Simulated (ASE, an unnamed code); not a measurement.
**Rock-salt LaP, displaced supercell (64 atoms): cost and accuracy of settings**

One fixed geometry of rock-salt LaP, displaced supercell (64 atoms) is solved on a ladder of settings. A setting counts as converged where the r.m.s. difference of forces stays under 1 % of the r.m.s. force.

Calculated with the unnamed code; Kohn-Sham DFT, PBE, PAW (set soft_2), plane waves.

**1. The starting structure**

The cell holds 64 atoms: 32 La and 32 P. Cell: a = 12.050 Å, b = 12.050 Å, c = 12.050 Å, α = 90.0°, β = 90.0°, γ = 90.0°. It derives from LaP (rock-salt), repeated 2×2×2. Rock-salt LaP (a = 6.025 Å), 2 x 2 x 2 conventional cells; every coordinate displaced by a Gaussian of 0.09 Å.

Before any run, some limits are plain. Only the Γ point is sampled in the main run, in a cell whose shortest periodic width is 12 Å. The levels lack spin–orbit coupling, which is large for the heavy elements here.

**2. Plane-wave single point**

This run is the reference for what follows, at a cutoff of 420 eV.

input.yaml

```yaml
crystal:
  lattice:
    - [12.05, 0.0, 0.0]
    - [0.0, 12.05, 0.0]
    - [0.0, 0.0, 12.05]
  atoms:
    - { symbol: La, position: [0.0195, 0.99614, 0.00539] }
    - { symbol: P, position: [0.25902, 0.01104, 0.00363] }
    - { symbol: La, position: [0.00582, 0.24436, 0.25516] }
    - { symbol: P, position: [0.25848, 0.24388, 0.25066] }
    - { symbol: La, position: [0.24552, 0.99512, 0.24408] }
    - { symbol: P, position: [0.00612, 0.99771, 0.24783] }
    - { symbol: La, position: [0.25057, 0.23791, 0.9888] }
    - { symbol: P, position: [0.99518, 0.25322, 0.99559] }
    - { symbol: La, position: [0.00379, 0.98402, 0.50377] }
    - { symbol: P, position: [0.25224, 0.01075, 0.50509] }
    - { symbol: La, position: [0.00245, 0.24975, 0.74573] }
    - { symbol: P, position: [0.25005, 0.24379, 0.75782] }
    - { symbol: La, position: [0.25813, 0.99254, 0.76555] }
    - { symbol: P, position: [0.004, 0.00809, 0.75391] }
    - { symbol: La, position: [0.25387, 0.25088, 0.5016] }
    - { symbol: P, position: [0.00856, 0.23994, 0.50369] }
    - { symbol: La, position: [0.00187, 0.492, 0.99501] }
    - { symbol: P, position: [0.25432, 0.49683, 0.00216] }
    - { symbol: La, position: [0.0064, 0.74556, 0.25407] }
    - { symbol: P, position: [0.23486, 0.74593, 0.24473] }
    - { symbol: La, position: [0.26019, 0.50112, 0.24373] }
    - { symbol: P, position: [0.00406, 0.50368, 0.25226] }
    - { symbol: La, position: [0.24606, 0.74413, 0.99178] }
    - { symbol: P, position: [0.9888, 0.7489, 0.00639] }
    - { symbol: La, position: [0.99563, 0.50027, 0.49812] }
    - { symbol: P, position: [0.26406, 0.50116, 0.50265] }
    - { symbol: La, position: [0.99534, 0.74538, 0.74852] }
    - { symbol: P, position: [0.24056, 0.7478, 0.75015] }
    - { symbol: La, position: [0.25685, 0.50267, 0.75124] }
    - { symbol: P, position: [0.00135, 0.49047, 0.75581] }
    - { symbol: La, position: [0.24812, 0.75354, 0.50451] }
    - { symbol: P, position: [0.01237, 0.74261, 0.51507] }
    - { symbol: La, position: [0.51081, 0.99352, 0.99541] }
    - { symbol: P, position: [0.75288, 0.99503, 0.9927] }
    - { symbol: La, position: [0.49907, 0.25779, 0.25367] }
    - { symbol: P, position: [0.74685, 0.23262, 0.25554] }
    - { symbol: La, position: [0.75039, 0.9951, 0.25016] }
    - { symbol: P, position: [0.51279, 0.01224, 0.26011] }
    - { symbol: La, position: [0.75255, 0.24033, 0.01172] }
    - { symbol: P, position: [0.50462, 0.23741, 0.00659] }
    - { symbol: La, position: [0.4929, 0.99914, 0.49307] }
    - { symbol: P, position: [0.75101, 0.99376, 0.50467] }
    - { symbol: La, position: [0.50806, 0.25078, 0.76184] }
    - { symbol: P, position: [0.74474, 0.24314, 0.75233] }
    - { symbol: La, position: [0.74369, 0.99517, 0.75074] }
    - { symbol: P, position: [0.49543, 0.00792, 0.75737] }
    - { symbol: La, position: [0.73156, 0.25059, 0.50277] }
    - { symbol: P, position: [0.48231, 0.2466, 0.50531] }
    - { symbol: La, position: [0.50786, 0.49407, 0.99159] }
    - { symbol: P, position: [0.76105, 0.51085, 0.00278] }
    - { symbol: La, position: [0.48633, 0.75807, 0.25236] }
    - { symbol: P, position: [0.74126, 0.75264, 0.24487] }
    - { symbol: La, position: [0.74784, 0.49831, 0.25235] }
    - { symbol: P, position: [0.50222, 0.50436, 0.25225] }
    - { symbol: La, position: [0.74588, 0.75263, 0.00021] }
    - { symbol: P, position: [0.49035, 0.75097, 0.01299] }
    - { symbol: La, position: [0.50216, 0.49731, 0.49643] }
    - { symbol: P, position: [0.74602, 0.50251, 0.50902] }
    - { symbol: La, position: [0.50838, 0.7437, 0.75299] }
    - { symbol: P, position: [0.74805, 0.73448, 0.75516] }
    - { symbol: La, position: [0.755, 0.49269, 0.75067] }
    - { symbol: P, position: [0.50166, 0.4986, 0.76143] }
    - { symbol: La, position: [0.76102, 0.75785, 0.50393] }
    - { symbol: P, position: [0.49668, 0.75398, 0.49211] }
kpoints:
  mp_grid: { grid: [1, 1, 1] }
hamiltonian:
  xc: pbe
scf:
  occupations: { method: gaussian, width: 0.05 }
output:
  forces: true
  stress: true
  populations: intrinsic
  dos:
    method: { smearing: { sigma: 0.08 } }
    de: 0.1
    projected: { site_lists: { La: [La], P: [P] } }
  eigenvalues: true
  bader: true
  write_density: true
  write_potential: true
  volumetric_format: npy
```

The run is started by

```
$ dft run input.yaml --threads 4 --pin off --max-ram 8192MiB --backend cpu --events-out ev --progress --plain --runs-dir out
```

Numbers of over 12 decimals in the logs are rounded to 6 here.

The log of the run:

```text
La: projections on atomic orbitals take those of the free atom [Kr 4d10] 4f0 5s2 5p6 5d1 6s2, of charge +0.00 (hamiltonian.pseudopotentials.projection_atoms); the dataset's partial waves leave at most 1.9e-5 of an orbital's norm unspanned inside its sphere
Engine: dft, aarch64-unknown-linux-gnu
Pseudopotentials: kind: paw
Pseudopotential: La, paw, valence charge 11, recommended cutoff 420 eV (normal), La.paw
Pseudopotential: P, paw, valence charge 5, recommended cutoff 420 eV (normal), P.paw
Functional definition: PBE
  parameter kappa = 0.804
  parameter beta = 0.066725
  exchange = pbe_x(kappa = kappa, mu = beta*pi^2/3)
  correlation = pbe_c(beta = beta)
Crystal: 64 atoms, lattice volume = 1749.690 Å³
Basis set: ecut = 420 eV, 34265 PW (Γ), exchange–correlation on 162×162×162 points (8 copies of the dense FFT grid, shifted against one another)
Bands: 320, of which v1, the nominal top of the filled ones, is band 256 counted from 1 (255 counted from 0)
Symmetry: 1 space group operations
Space group: P1 (ITA 1), of the structure as read, at distance tolerance 1.2e-4 Å
k-points: 1
Non-local potential: La, projectors of the file, l = 0: 3, l = 1: 2, l = 2: 2, l = 3: 3
Non-local potential: P, projectors of the file, l = 0: 2, l = 1: 2, l = 2: 2
PAW form: soft (Blöchl's): semilocal exchange-correlation on the pseudo side does not see the compensation charge
PAW one-centre angular grid: La, 590 points (default); XC on 64 Gauss nodes
PAW one-centre angular grid: P, 110 points (default); XC on 64 Gauss nodes
Initial density: superposition of atomic densities (neutral atoms: chi_scale 0, normalization atom), corrected by the library's trained network
Initial wavefunctions: pseudopotential atomic-orbital guess
Functional: x = pbe(κ = 0.804, μ = 0.219515), c = pbe(β = 0.066725)
SCF iter   1: F=—  HF=-224275.307149 eV  |F-HF|=—  |Δ(HF+E_count)|=         —  Δρ=3.66e-3  dr2=3.49e-1  ethr=1.77e-3  ⟨swp⟩=6.0  Hψ=1501  notcnv=0  defer=34
preconditioner: auto → Kerker (q_TF=auto, 2.223 Å⁻¹)  [metal: Δε(μ)=0.032 eV  Ē_g=10.518 eV  σ=0.050 eV  W_gap=0.34  n_scr=340 (ndim 8)  ℏωp=18.8 eV  f_vac=0.000  D(μ)=49.39/eV (n_scr^D=340)]
SCF iter   2: F=—  HF=-224275.213618 eV  |F-HF|=—  |Δ(HF+E_count)|=   9.35e-2  Δρ=2.12e-3  dr2=1.22e-1  ethr=6.81e-5  ⟨swp⟩=2.0  Hψ=601  notcnv=0  defer=55
SCF iter   3: F=—  HF=-224275.195723 eV  |F-HF|=—  |Δ(HF+E_count)|=   1.79e-2  Δρ=4.59e-4  dr2=7.41e-3  ethr=2.38e-5  ⟨swp⟩=3.0  Hψ=522  notcnv=0  defer=55
SCF iter   4: F=—  HF=-224275.195499 eV  |F-HF|=—  |Δ(HF+E_count)|=   2.24e-4  Δρ=1.75e-4  dr2=1.33e-3  ethr=1.45e-6  ⟨swp⟩=2.0  Hψ=358  notcnv=0  defer=55
SCF iter   5: F=—  HF=-224275.195480 eV  |F-HF|=—  |Δ(HF+E_count)|=   1.96e-5  Δρ=6.79e-5  dr2=1.74e-4  ethr=2.60e-7  ⟨swp⟩=2.0  Hψ=381  notcnv=0  defer=55
SCF iter   6: F=—  HF=-224275.195490 eV  |F-HF|=—  |Δ(HF+E_count)|=   1.01e-5  Δρ=2.66e-5  dr2=3.64e-5  ethr=3.40e-8  ⟨swp⟩=2.0  Hψ=375  notcnv=0  defer=55
SCF iter   7: F=—  HF=-224275.197292 eV  |F-HF|=—  |Δ(HF+E_count)|=   1.80e-3  Δρ=9.43e-6  dr2=5.01e-6  ethr=7.11e-9  ⟨swp⟩=2.0  Hψ=376  notcnv=0  defer=55
SCF iter   8: F=—  HF=-224275.197292 eV  |F-HF|=—  |Δ(HF+E_count)|=   1.77e-7  Δρ=3.48e-6  dr2=7.46e-7  ethr=9.78e-10  ⟨swp⟩=2.0  Hψ=522  notcnv=0  defer=55
SCF iter   9: F=—  HF=-224275.197292 eV  |F-HF|=—  |Δ(HF+E_count)|=   6.80e-8  Δρ=1.33e-6  dr2=1.47e-7  ethr=1.46e-10  ⟨swp⟩=2.0  Hψ=383  notcnv=0  defer=55
SCF iter  10: F=-224275.197292 eV  HF=-224275.197292 eV  |F-HF|=7.25e-9  |Δ(HF+E_count)|=   9.90e-9  Δρ=5.06e-7  dr2=1.27e-8  ethr=1.95e-11  ⟨swp⟩=44.0  Hψ=3841  notcnv=0
SCF 1 converged in 10 iterations: F = -224275.197292 eV  dr2 = 1.27e-8
  greatest PAW one-centre occupation: 0.972 electrons in one spin orbital (limit 2), on the La atom at site 0 (counted from 0), in its partial waves of l = 0
SCF converged after 10 iterations
Free energy (F): -224275.197292 eV
Harris-Foulkes:  -224275.197292 eV  (|F-HF|=7.25e-9)
Internal energy: -224275.127399 eV  (E = F + TS)
E sigma→0 (E₀):  -224275.162345 eV
Entropy (-TS):   -0.069893 eV (-1.092 meV/atom)
Fermi energy:    9.072485 eV
--- Per-component energies (eV) ---
  E_band       = -1189.493488
  E_kinetic    = 8381.311583
  E_local      = -12675.915125  (includes V_loc(G=0)·N_el)
  E_nonlocal   = 4178.914657
  E_hartree    = 3952.836079
  E_xc         = -6432.360176
  E_vxc        = -6671.854590  (∫ρ·V_xc dr)
  E_paw        = -191570.537492  (= ΣΔE_a)
  E_vpaw       = -2307.621418  (= ΣTr[D̂ρ^β])
  E_aug_tail   = 0.000089  (compensation charges beyond the density's cutoff)
  E_ewald      = -30109.377014
  E_smearing   = -0.069893  (= −TS)
  E_closure    = 0.000000  (closes the sum)
  Σ components = -224275.197292   (vs F -224275.197292, Δ=0.00e0)
--- Forces (eV/Å), atoms counted from 1 ---
  atom   1  La    -1.34586971    -0.37293620    -0.82528593
  atom   2  P      0.21113750    -1.03063562     0.26540010
  atom   3  La     0.06362513     0.27706978    -0.09398557
  atom   4  P     -0.90494959     0.03497556    -0.18543136
  atom   5  La     0.78360728     0.33579601     0.48044455
  atom   6  P     -0.17123584     0.19049069     0.72098100
  atom   7  La     0.33166132     1.21672625     1.15649003
  atom   8  P     -0.07657741    -0.17522431     0.53557886
  atom   9  La    -0.23827705     1.05146599    -0.23554097
  atom  10  P      0.13663013    -0.66485380     0.08186002
  atom  11  La     0.14681584    -0.52308316    -0.00000604
  atom  12  P     -0.19046311     0.24964587    -0.77750473
  atom  13  La    -0.45811982     0.22932091    -1.38006990
  atom  14  P     -0.15719957    -0.42473011     0.26596140
[...]
atom  63  La    -0.92168045    -0.73688914    -0.33948675
  atom  64  P      0.05404099    -0.10215376     0.91368634
  max |Σ_I F_I| component: 2.62e-5 eV/Å
--- Stress (GPa, compression-positive) ---
        2.562074       0.051300      -0.082136
        0.051300       2.156119      -0.030617
       -0.082136      -0.030617       2.524339
  P = ⅓ Tr σ = 2.4142 GPa (24.142 kbar)
--- Band table (eV) ---
  k-point 0: bands = ["-23.0175", "-22.9833", "-22.9096", "-22.8971", [... 304 levels ...], "11.6076", "11.6227", "11.6259", "11.6537", "11.6630", "11.6704", "11.6750", "11.6824", "11.6912", "11.6928", "11.7023", "11.7067"]
--- intrinsic populations: 64 sites ---
  site symbol       q [e]
     0     La     10.5853
     1      P      5.3412
     2     La     10.5247
[...]
63      P      5.4321
  spilling = 0.000000 (of n_electrons = 512.000000)
--- Bader charges: 64 sites ---
  site symbol  charge [e]  shift [e]
     0     La      1.6202     0.0000
     1      P     -1.6426     0.0000
     2     La      1.6530     0.0000
[...]
63      P     -1.6450     0.0000
  estimated error of the sums over rays = 7.2e-4 e
```

It took 3 min on 4 threads of Arm Neoverse V1, shared host; peak memory 2.2 GiB.

In the SCF lines HF is the Harris–Foulkes energy and dr2 the Hartree energy of the density residual, in eV; the loop may stop once dr2 is under the threshold and the program's other checks hold. Hψ counts applications of the Hamiltonian.

The run gave:

```
free energy                             : -224275.1973 eV
free energy per atom                    : -3504.3000 eV/atom
SCF cycles                              : 10
pressure                                : 2.414 GPa
r.m.s. force component                  : 0.4604 eV/Å
longest force                           : 1.711 eV/Å
Fermi energy                            : 9.072 eV
levels partly filled by over 2 per cent : 5
```

The r.m.s. force component of 0.46 eV/Å and the pressure of 2.4 GPa set the scale for the differences below.

**3. Cutoff 500 eV**

The basis is enlarged, to see how much basis error the reference still holds. It goes from 420 to 500 eV.

input.yaml, the sections that differ from step 2:

```yaml
output:
  forces: true
  stress: true
  populations: true
  dos:
    method: { smearing: { sigma: 0.08 } }
    de: 0.1
    projected: { site_lists: { La: [La], P: [P] } }
  eigenvalues: true
basis:
  ecutwfc: "500 eV"
# crystal, kpoints, hamiltonian, scf: as in step 2
```

The log of the run:

```text
[...]
Crystal: 64 atoms, lattice volume = 1749.690 Å³
Basis set: ecut = 500 eV, 44299 PW (Γ), exchange–correlation on 180×180×180 points (8 copies of the dense FFT grid, shifted against one another)
Bands: 320, of which v1, the nominal top of the filled ones, is band 256 counted from 1 (255 counted from 0)
Symmetry: 1 space group operations
[...]
k-points: 1
[...]
SCF iter   1: F=—  HF=-224275.323823 eV  |F-HF|=—  |Δ(HF+E_count)|=         —  Δρ=3.65e-3  dr2=3.49e-1  ethr=1.77e-3  ⟨swp⟩=6.0  Hψ=1501  notcnv=0  defer=34
[...]
SCF iter   9: F=—  HF=-224275.213920 eV  |F-HF|=—  |Δ(HF+E_count)|=   5.17e-8  Δρ=1.39e-6  dr2=1.52e-7  ethr=1.40e-10  ⟨swp⟩=2.0  Hψ=494  notcnv=0  defer=55
SCF iter  10: F=-224275.213920 eV  HF=-224275.213920 eV  |F-HF|=5.94e-9  |Δ(HF+E_count)|=   1.44e-8  Δρ=4.83e-7  dr2=1.16e-8  ethr=1.95e-11  ⟨swp⟩=34.0  Hψ=2748  notcnv=0
SCF 1 converged in 10 iterations: F = -224275.213920 eV  dr2 = 1.16e-8
[...]
SCF converged after 10 iterations
Free energy (F): -224275.213920 eV
[...]
Internal energy: -224275.144033 eV  (E = F + TS)
E sigma→0 (E₀):  -224275.178976 eV
Entropy (-TS):   -0.069888 eV (-1.092 meV/atom)
Fermi energy:    9.072447 eV
[...]
Σ components = -224275.213920   (vs F -224275.213920, Δ=0.00e0)
--- Forces (eV/Å), atoms counted from 1 ---
  atom   1  La    -1.34576659    -0.37296126    -0.82530198
  atom   2  P      0.21106255    -1.03038035     0.26535063
  atom   3  La     0.06363217     0.27704492    -0.09399620
  atom   4  P     -0.90495565     0.03499183    -0.18544097
[...]
atom  64  P      0.05400569    -0.10215876     0.91371340
  max |Σ_I F_I| component: 2.55e-5 eV/Å
--- Stress (GPa, compression-positive) ---
        2.561289       0.051308      -0.082127
        0.051308       2.155392      -0.030609
       -0.082127      -0.030609       2.523552
  P = ⅓ Tr σ = 2.4134 GPa (24.134 kbar)
--- Band table (eV) ---
[...]
--- Löwdin populations: 64 sites ---
  site symbol       q [e]
     0     La     10.5741
     1      P      5.3232
     2     La     10.5141
[...]
63      P      5.4108
  spilling = 0.001975 (of n_electrons = 512.000000)
```

Elapsed: 42 s, on 4 threads; peak memory 2.7 GiB; 2.7 min of CPU time.

Forces differ from the reference by 0.074 meV/Å r.m.s., 0.016 % of their size, well within a tolerance of 1 %; the energy by -0.26 meV/atom.

**4. Dispersion D4**

Semilocal functionals miss long-range dispersion, so a term for it is added. Such a term doesn't depend on the density, so the levels stay.

This step: Kohn-Sham DFT, PBE+D4, PAW (set soft_2), plane waves (unnamed code).

input.yaml, the sections that differ from step 3:

```yaml
hamiltonian:
  xc: pbe
  dispersion: d4
output:
  forces: true
  stress: true
  populations: intrinsic
  dos:
    method: { smearing: { sigma: 0.1 } }
    de: 0.1
    projected: { site_lists: { La: [La], P: [P] } }
  eigenvalues: true
# crystal, kpoints, scf: as in step 3
# basis: removed
```

The log of the run:

```text
[...]
Crystal: 64 atoms, lattice volume = 1749.690 Å³
Basis set: ecut = 420 eV, 34265 PW (Γ), exchange–correlation on 162×162×162 points (8 copies of the dense FFT grid, shifted against one another)
Bands: 320, of which v1, the nominal top of the filled ones, is band 256 counted from 1 (255 counted from 0)
Symmetry: 1 space group operations
[...]
k-points: 1
[...]
SCF iter   1: F=—  HF=-224297.331259 eV  |F-HF|=—  |Δ(HF+E_count)|=         —  Δρ=3.66e-3  dr2=3.49e-1  ethr=1.77e-3  ⟨swp⟩=6.0  Hψ=1501  notcnv=0  defer=34
[...]
SCF iter   9: F=—  HF=-224297.221402 eV  |F-HF|=—  |Δ(HF+E_count)|=   6.80e-8  Δρ=1.33e-6  dr2=1.47e-7  ethr=1.46e-10  ⟨swp⟩=2.0  Hψ=383  notcnv=0  defer=55
SCF iter  10: F=-224297.221402 eV  HF=-224297.221402 eV  |F-HF|=7.28e-9  |Δ(HF+E_count)|=   1.02e-8  Δρ=5.06e-7  dr2=1.27e-8  ethr=1.95e-11  ⟨swp⟩=37.0  Hψ=2602  notcnv=0
SCF 1 converged in 10 iterations: F = -224297.221402 eV  dr2 = 1.27e-8
[...]
SCF converged after 10 iterations
Free energy (F): -224297.221402 eV
[...]
Internal energy: -224297.151508 eV  (E = F + TS)
E sigma→0 (E₀):  -224297.186455 eV
Entropy (-TS):   -0.069893 eV (-1.092 meV/atom)
Fermi energy:    9.072485 eV
[...]
Σ components = -224297.221402   (vs F -224297.221402, Δ=0.00e0)
--- Forces (eV/Å), atoms counted from 1 ---
  atom   1  La    -1.34195533    -0.37543415    -0.82606493
  atom   2  P      0.21506960    -1.02351282     0.26636187
  atom   3  La     0.06739655     0.27441060    -0.09371397
  atom   4  P     -0.89721599     0.03002063    -0.18472584
[...]
atom  64  P      0.05347978    -0.10222804     0.90932751
  max |Σ_I F_I| component: 2.61e-5 eV/Å
--- Stress (GPa, compression-positive) ---
        0.491146       0.052326      -0.081878
        0.052326       0.085738      -0.030886
       -0.081878      -0.030886       0.452375
  P = ⅓ Tr σ = 0.3431 GPa (3.431 kbar)
--- Band table (eV) ---
[...]
--- intrinsic populations: 64 sites ---
  site symbol       q [e]
     0     La     10.5853
     1      P      5.3412
     2     La     10.5247
[...]
63      P      5.4321
  spilling = 0.000000 (of n_electrons = 512.000000)
```

The job ended after 34 s (4 threads; peak memory 2.1 GiB).

Forces differ from the reference by 3.3 meV/Å r.m.s., 0.71 % of their size; the pressure by -2.1 GPa.

**5. Functional LDA**

LDA has no gradient correction and tends to overbind.

This step: Kohn-Sham DFT, LDA, PAW (set soft_2), plane waves (unnamed code).

input.yaml: that of step 4 with these lines changed.

```diff
@@ -10,4 +10,3 @@
 hamiltonian:
-  xc: pbe
-  dispersion: d4
+  xc: lda
 scf:
```

The log of the run:

```text
[...]
Crystal: 64 atoms, lattice volume = 1749.690 Å³
Basis set: ecut = 420 eV, 34265 PW (Γ)
Bands: 320, of which v1, the nominal top of the filled ones, is band 256 counted from 1 (255 counted from 0)
Symmetry: 1 space group operations
[...]
k-points: 1
[...]
SCF iter   1: F=—  HF=-217755.147211 eV  |F-HF|=—  |Δ(HF+E_count)|=         —  Δρ=6.94e-3  dr2=1.16e0  ethr=1.77e-3  ⟨swp⟩=6.0  Hψ=1472  notcnv=0  defer=34
[...]
SCF iter   8: F=—  HF=-217754.807002 eV  |F-HF|=—  |Δ(HF+E_count)|=   2.11e-7  Δρ=1.79e-6  dr2=1.84e-7  ethr=3.23e-10  ⟨swp⟩=3.0  Hψ=383  notcnv=0  defer=55
SCF iter   9: F=-217754.807002 eV  HF=-217754.807002 eV  |F-HF|=1.10e-8  |Δ(HF+E_count)|=   2.28e-8  Δρ=5.26e-7  dr2=1.62e-8  ethr=1.95e-11  ⟨swp⟩=51.0  Hψ=3509  notcnv=0
SCF 1 converged in 9 iterations: F = -217754.807002 eV  dr2 = 1.62e-8
[...]
SCF converged after 9 iterations
Free energy (F): -217754.807002 eV
[...]
Internal energy: -217754.730587 eV  (E = F + TS)
E sigma→0 (E₀):  -217754.768794 eV
Entropy (-TS):   -0.076415 eV (-1.194 meV/atom)
Fermi energy:    8.810368 eV
[...]
Σ components = -217754.807002   (vs F -217754.807002, Δ=0.00e0)
--- Forces (eV/Å), atoms counted from 1 ---
  atom   1  La    -1.29142899    -0.34833046    -0.76037578
  atom   2  P      0.17039849    -0.97070066     0.23876360
  atom   3  La     0.05013845     0.24271517    -0.08378182
  atom   4  P     -0.84026027     0.02231097    -0.14157253
[...]
atom  64  P      0.05239044    -0.07871445     0.82760034
  max |Σ_I F_I| component: 1.72e-4 eV/Å
--- Stress (GPa, compression-positive) ---
       -1.786182       0.044175      -0.065493
        0.044175      -2.182331      -0.024733
       -0.065493      -0.024733      -1.802527
  P = ⅓ Tr σ = -1.9237 GPa (-19.237 kbar)
--- Band table (eV) ---
[...]
--- intrinsic populations: 64 sites ---
  site symbol       q [e]
     0     La     10.6284
     1      P      5.3021
     2     La     10.5691
[...]
63      P      5.3890
  spilling = 0.000000 (of n_electrons = 512.000000)
```

Run time: 34 s. Hardware: 4 threads; peak memory 2 GiB.

Forces differ from the reference by 34 meV/Å r.m.s., 7.5 % of their size; the pressure by -4.3 GPa.

(Part 1 of 2 ends here.)

[Logs are printed without paths, hosts, clocks, repeated set-up lines and the standing remarks that a program may print on its own settings, such as how far it seeks lower states.]

[Hosts, paths, dates, database ids (printed as entryN), source tags and the programs' standing remarks are cut or masked in the printed files.]
